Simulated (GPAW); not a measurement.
# Calculated records

GaN (F-43m): one start, several treatments of the self-energy. Symmetry: F-43m, No. 216, cubic system. The conventional cell has a = 4.507 Å, b = 4.507 Å, c = 4.507 Å, α = 90.00°, β = 90.00°, γ = 90.00°. Nearest to Ga lie 4 N at 1.95 Å. Nearest to N lie 4 Ga at 1.95 Å. Farther neighbours and most contacts between anions are not listed. The calculation used DFT, PBE, plane waves, PAW (and 3 further levels or steps) in GPAW 26.7.0, with cutoff 600 eV, GPAW PAW setups 1.2.1 data release, 6×6×6 k-mesh, nbands 350 in one of its runs. The G0W0, Godby-Needs plasmon pole is 3.279 eV. The one-shot HSE06 is 2.977 eV. The G0W0, extrapolated in the cutoff is 3.331 eV, the one-shot PBE0 is 3.624 eV and the G0W0, full frequency, Hilbert transform is 3.342 eV. The known limits are not at the basis limit; no spin-orbit coupling. It took 6 runs, 14 min in all on 4 MPI ranks of Arm Neoverse V1, shared host (the runs of this entry). One-shot HSE06: −0.301 eV against G0W0, Godby-Needs plasmon pole. G0W0, extrapolated in the cutoff: +0.053 eV against G0W0, Godby-Needs plasmon pole, at other bands or cutoff, so not like for like. The cell and positions are those that the Materials Project relaxed with its own functionals (PBE, PBE+U or r2SCAN), kept fixed. This is not the form that GaN usually takes at ambient conditions. Limits: no spin-orbit coupling. Bands and cutoff are finite, so the gap is not at the basis limit. The miss can reach some tenths of an eV and take either sign; the mesh is an error of its own.

[Runs of the session that timed out or met a known fault of the program may be left out.]

[Hosts, paths, dates, database ids (printed as entryN), source tags and the programs' standing remarks are cut or masked in the printed files.]
